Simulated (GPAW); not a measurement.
# HfB2: optical spectrum from first principles

Aim: the dielectric function of HfB2, and the optical constants that follow from it.

Main program and level: GPAW 26.7.0; DFT, PBE, plane-wave PAW (GPAW data sets), scalar-relativistic, RPA, optical limit.

## (1) The starting structure

It takes space group P6/mmm (No. 191, hexagonal). Conventional cell: a = 3.140 Å, b = 3.140 Å, c = 3.480 Å, α = 90.00°, β = 90.00°, γ = 120.00°. Hf has 12 B at 2.51 Å nearest. Nearest to B lie 3 B at 1.81 Å and 6 Hf at 2.51 Å. Farther neighbours are not listed.

## (2) Ground state

The self-consistent density comes first; it also tells whether there is a gap, which decides the occupations and the need for a Drude term.

This step: DFT, PBE, plane-wave PAW (GPAW data sets), scalar-relativistic, ground state (GPAW 26.7.0).

gs.py reads:

```python
from ase import Atoms
from ase.dft.bandgap import bandgap
from gpaw import GPAW, PW, FermiDirac

atoms = Atoms(['Hf', 'B', 'B'],
              cell=[[3.140000000000, 0.000000000000, 0.000000000000],
                    [-1.570000000000, 2.719319767900, 0.000000000000],
                    [0.000000000000, 0.000000000000, 3.480000000000]],
              scaled_positions=[[0.000000000000, 0.000000000000, 0.000000000000],
                                [0.666666666700, 0.333333333300, 0.500000000000],
                                [0.333333333300, 0.666666666700, 0.500000000000]],
              pbc=[True, True, True])
atoms.calc = GPAW(mode=PW(500), xc='PBE', kpts={'size': (9, 9, 7), 'gamma': True},
                  occupations=FermiDirac(0.05), maxiter=150, txt='gs.txt')
print('energy (eV)', atoms.get_potential_energy())
print('Fermi level (eV)', atoms.calc.get_fermi_level())
print('valence electrons', atoms.calc.get_number_of_electrons())
print('gap (eV)', bandgap(atoms.calc, output=None)[0])
print('direct gap (eV)', bandgap(atoms.calc, direct=True, output=None)[0])
atoms.calc.write('gs.gpw')
```

Command:

```bash
> OMP_NUM_THREADS=1 python gs.py
```

Numbers of over 12 decimals in the logs are rounded to 6 here.

The log of the run:

```text
__  _  _
 | _ |_)|_||  |
 |__||  | ||/\| - 26.7.0

Versions:
  Python: 3.12.14
  ASE:    3.29.0
  Numpy:  2.5.5
  Scipy:  1.18.1
  Libxc:  7.0.0

Input parameters:
  mode=PW(ecut=500.0),
  kpts=MonkhorstPack(size=(9, 9, 7), gamma=True),
  maxiter=150,
  occupations=Occupations(name='fermi-dirac', width=0.05, fixmagmom=False),
  xc=XC(name='PBE')

Diagonalizing LCAO Hamiltonian
Converting LCAO to pw mode

         B  B

       Hf

Atoms  # Å, Bohr magnetons
|   | symbol |         x |        y |        z |    initial magnetic moments |
| 0 |     Hf |  0.000000 | 0.000000 | 0.000000 | ( 0.0000,  0.0000,  0.0000) |
| 1 |      B |  1.570000 | 0.906440 | 1.740000 | ( 0.0000,  0.0000,  0.0000) |
| 2 |      B | -0.000000 | 1.812880 | 1.740000 | ( 0.0000,  0.0000,  0.0000) |

Unit cell  # Å
| periodic |         x |        y |        z |  lengths |     angles |
|      yes |  3.140000 | 0.000000 | 0.000000 | 3.140000 |  90.000000 |
|      yes | -1.570000 | 2.719320 | 0.000000 | 3.140000 |  90.000000 |
|      yes |  0.000000 | 0.000000 | 3.480000 | 3.480000 | 120.000000 |

Number of symmetries: 24
Symmetry operations  # r_c * U_cc + t_c -> r_c
|    | kind |            matrix            |
|  0 |  σ   |  1, 1, 0,  0,-1, 0,  0, 0, 1 |
|  1 |  C2  |  1, 1, 0,  0,-1, 0,  0, 0,-1 |
|  2 |  C6  |  1, 1, 0, -1, 0, 0,  0, 0, 1 |
|  3 |  S6  |  1, 1, 0, -1, 0, 0,  0, 0,-1 |
|  4 |  E   |  1, 0, 0,  0, 1, 0,  0, 0, 1 |
|  5 |  σ   |  1, 0, 0,  0, 1, 0,  0, 0,-1 |
|  6 |  σ   |  1, 0, 0, -1,-1, 0,  0, 0, 1 |
|  7 |  C2  |  1, 0, 0, -1,-1, 0,  0, 0,-1 |
|  8 |  σ   |  0, 1, 0,  1, 0, 0,  0, 0, 1 |
|  9 |  C2  |  0, 1, 0,  1, 0, 0,  0, 0,-1 |
| 10 |  C3  |  0, 1, 0, -1,-1, 0,  0, 0, 1 |
| 11 |  S3  |  0, 1, 0, -1,-1, 0,  0, 0,-1 |
| 12 |  C6  |  0,-1, 0,  1, 1, 0,  0, 0, 1 |
| 13 |  S6  |  0,-1, 0,  1, 1, 0,  0, 0,-1 |
| 14 |  σ   |  0,-1, 0, -1, 0, 0,  0, 0, 1 |
| 15 |  C2  |  0,-1, 0, -1, 0, 0,  0, 0,-1 |
| 16 |  σ   | -1, 0, 0,  1, 1, 0,  0, 0, 1 |
| 17 |  C2  | -1, 0, 0,  1, 1, 0,  0, 0,-1 |
| 18 |  C2  | -1, 0, 0,  0,-1, 0,  0, 0, 1 |
| 19 |  i   | -1, 0, 0,  0,-1, 0,  0, 0,-1 |
| 20 |  C3  | -1,-1, 0,  1, 0, 0,  0, 0, 1 |
| 21 |  S3  | -1,-1, 0,  1, 0, 0,  0, 0,-1 |
| 22 |  σ   | -1,-1, 0,  0, 1, 0,  0, 0, 1 |
| 23 |  C2  | -1,-1, 0,  0, 1, 0,  0, 0,-1 |

BZ-sampling:
  Number of BZ points: 567
  Number of IBZ points: 48

  Monkhorst-Pack size: [9, 9, 7]
  Monkhorst-Pack shift: [0, 0, 0]

K-points  # in reciprocal-cell coordinates
|     |                                coordinates |     weight |
|   0 | (  0.00000000,   0.00000000,   0.00000000) | 0.00176367 |
|   1 | (  0.00000000,   0.00000000,   0.14285714) | 0.00352734 |
|   2 | (  0.00000000,   0.00000000,   0.28571429) | 0.00352734 |
|   3 | (  0.00000000,   0.00000000,   0.42857143) | 0.00352734 |
|   4 | (  0.11111111,   0.00000000,   0.00000000) | 0.01058201 |
|   5 | (  0.11111111,   0.00000000,   0.14285714) | 0.02116402 |
|   6 | (  0.11111111,   0.00000000,   0.28571429) | 0.02116402 |
|   7 | (  0.11111111,   0.00000000,   0.42857143) | 0.02116402 |
|   8 | (  0.22222222,  -0.11111111,   0.00000000) | 0.01058201 |
|   9 | (  0.22222222,  -0.11111111,   0.14285714) | 0.02116402 |
| ... |                                            |            |
|  47 | (  0.44444444,   0.44444444,   0.42857143) | 0.02116402 |

Plane wave coefficients: 769
Cutoff: 500.0 eV

Spin-components: 1 (collinear spins)
Bands:           15
Projectors:      16
Spin-degeneracy: 2
Datatype:        complex128

Parallelization:
  kpt:    1
  domain: 1
  band:   1

Density:
  Valence electrons: 18.0
  Components: 1
  Grid points: [18 18 18]
  Charge: 0.0  # |e|

Potential:
  Grid points: [18 18 18]

species:
  Hf:
    name:    Hafnium
    id:
    Z:       72.0
    valence: 12
    core:    60
    charge:  0.0  # [|e|]
    compensation charges:
      type: gauss
      rc: 0.41  # [Å]
      lmax: 2
    cutoffs:
      filter: 2.36  # [Å]
      core: 4.02  # [Å]
    projectors
    | kind |    occ | energy [eV] | rcut [Å] |
    |   5s |  2.000 |     -66.831 |    1.397 |
    |   6s |  2.000 |      -5.097 |    1.397 |
    |   5p |  6.000 |     -35.599 |    1.307 |
    |   6p |  0.000 |      -1.401 |    1.307 |
    |   5d |  2.000 |      -2.699 |    1.334 |
    |    d |        |      24.513 |    1.334 |

    Using partial waves for Hf as LCAO basis

  B:
    name:    Boron
    id:
    Z:       5.0
    valence: 3
    core:    2
    charge:  0.0  # [|e|]
    compensation charges:
      type: gauss
      rc: 0.20  # [Å]
      lmax: 2
    cutoffs:
      filter: 1.14  # [Å]
      core: 1.38  # [Å]
    projectors
    | kind |    occ | energy [eV] | rcut [Å] |
    |   2s |  2.000 |      -9.443 |    0.635 |
    |   2p |  1.000 |      -3.606 |    0.635 |
    |    s |        |      17.768 |    0.635 |
    |    p |        |      23.605 |    0.635 |
    |    d |        |       0.000 |    0.635 |

    Using partial waves for B as LCAO basis

Reference energy: -411225.094410  # eV

eigensolver:
  PPCG
  Converge bands: occupied
  niter=2

density mixing:
  MSR1-Mixer
  Pratt-step length: 0.05
  Maximum mixing coefficient: 0.75
  Old densities: 10
  SVD Regularization: 0.005
  Good broyden scale: 1.0
  Trust region scale: 1.0
  Backstep threshold: 4.0
  History deletion threshold: 6.0
  Fourier metric: weight=20.0, sigma=0.015

occupation numbers:
  Fermi-Dirac:
    width: 0.0500  # eV

poisson solver:
  ecut: 4000.0  # eV

xc functional:
  name: PBE with 2 nearest neighbor stencil

convergence criteria:
- Maximum [total energy] change in last 3 cyles: 0.0005 eV / valence electron
- Maximum integral of absolute [dens]ity change: 0.0001 electrons / valence electron
- Maximum integral of absolute [eigenst]ate change: 4e-08 eV^2 / valence electron
maximum number of iterations: 150

SCF iterations
|iter     |      energy | eigst |  dens |
|iter:   1||  -25.102668 | +0.11 |       |
|iter:   2||  -24.812325 | -1.90 | -0.98 |
|iter:   3||  -23.902320 | -0.60 | -1.03 |
|iter:   4||  -23.913806 | -2.81 | -1.77 |
|iter:   5||  -23.919859 | -3.62 | -2.09 |
|iter:   6||  -23.919962c| -4.87 | -2.95 |
|iter:   7||  -23.919965c| -6.46 | -3.85 |
|iter:   8||  -23.919965c| -7.53c| -4.34c|

Converged in 8 steps
SCF loop duration: 8.938 s (1.117 s/step)
Energy contributions relative to reference atoms: (reference = -411225.094410)

Energy contributions:
  Kinetic:          26.903761
  Coulomb:         -24.149716
  Zero:             -0.439689
  External:          0.000000
  Xc:              -26.232636
  Entropy:          -0.003372
  Spinorbit:         0.000000
  ----------------------------
  Free energy:     -23.921651
  Extrapolated:    -23.919965

dipole moment: (-5.676682, -9.832302, -12.582710)  # |e|*Ang

Fermi level: 12.748
Eigenvalues  # (at kpt = [0.000, 0.000, 0.000])
| band index |      eig [eV] | occ [0-2] |
|          0 |       -48.919 |     2.000 |
|          1 |       -18.002 |     2.000 |
|          2 |       -17.508 |     2.000 |
|          3 |       -17.508 |     2.000 |
|          4 |        -1.072 |     2.000 |
|          5 |         9.672 |     2.000 |
|          6 |         9.763 |     2.000 |
|          7 |         9.763 |     2.000 |
|          8 |         9.879 |     2.000 |
|          9 |        16.682 |     0.000 |
|         10 |        16.682 |     0.000 |
|         11 |        17.313 |     0.000 |
|         12 |        17.313 |     0.000 |
|         13 |        17.674 |     0.000 |
|         14 |        17.674 |     0.000 |

No gap
No difference between direct/indirect transitions

--- standard output ---
energy (eV) -23.919965
Fermi level (eV) 12.747772
valence electrons 18.0
gap (eV) 0.0
direct gap (eV) 0.0
```

The job ended after 11 s (1 thread of Arm Neoverse V2, shared host; peak memory 0.14 GiB).

This step gave:

- energy: -23.92 eV
- Fermi energy: 12.75 eV
- electrons: 18

There are states at the Fermi level within the smearing, so the occupations stay smeared and the carriers get a Drude term.

## (3) Bands for the response

The response needs many more empty bands than the density does.

This step: DFT, PBE, plane-wave PAW (GPAW data sets), scalar-relativistic, bands at fixed density (GPAW 26.7.0).

nscf.py reads:

```python
from ase.dft.bandgap import bandgap
from gpaw import GPAW, FermiDirac

calc = GPAW('gs.gpw').fixed_density(kpts={'size': (18, 18, 13), 'gamma': True}, nbands=32, convergence={'bands': 26},
                                    occupations=FermiDirac(0.05), txt='nscf.txt')
print('gap (eV)', bandgap(calc, output=None)[0])
print('direct gap (eV)', bandgap(calc, direct=True, output=None)[0])
print('top band over the Fermi level (eV)', min(calc.get_eigenvalues(kpt=k)[25] for k in range(len(calc.get_ibz_k_points()))) - calc.get_fermi_level())
calc.write('full.gpw', mode='all')
```

Command:

```bash
> OMP_NUM_THREADS=1 python nscf.py
```

The log of the run:

```text
Diagonalizing LCAO Hamiltonian
Converting LCAO to pw mode
convergence criteria:
- Maximum integral of absolute [eigenst]ate change: 4e-08 eV^2 / valence electron
maximum number of iterations: 150

SCF iterations
|iter     |      energy | eigst |  dens |
|iter:   1||             | +2.58 |       |
|iter:   2||             | +0.46 |       |
|iter:   3||             | -1.28 |       |
|iter:   4||             | -2.99 |       |
|iter:   5||             | -4.60 |       |
|iter:   6||             | -6.34 |       |
|iter:   7||             | -7.47c|       |
SCF steps: 7
  __  _  _
 | _ |_)|_||  |
 |__||  | ||/\| - 26.7.0

Versions:
  Python: 3.12.14
  ASE:    3.29.0
  Numpy:  2.5.5
  Scipy:  1.18.1
  Libxc:  7.0.0

Input parameters:
  mode=PW(ecut=500.0),
  convergence={'bands': 26},
  gpts=array([18, 18, 18]),
  kpts=MonkhorstPack(size=(18, 18, 13), gamma=True),
  maxiter=150,
  nbands=32,
  occupations=Occupations(name='fermi-dirac', width=0.05, fixmagmom=False),
  parallel={},
  xc=XC(name='PBE')

--- standard output ---
gap (eV) 0.0
direct gap (eV) 0.0
top band over the Fermi level (eV) 24.687729
```

It took 90 s on 1 thread; peak memory 0.29 GiB.

(Continued in part 2 of 2.)

[Machine, clock and banner lines and Python warnings are left out of the logs.]

[Logs are printed without paths, hosts, clocks, repeated set-up lines and the standing remarks that a program may print on its own settings, such as how far it seeks lower states.]

[Hosts, paths, dates, database ids (printed as entryN), source tags and the programs' standing remarks are cut or masked in the printed files.]
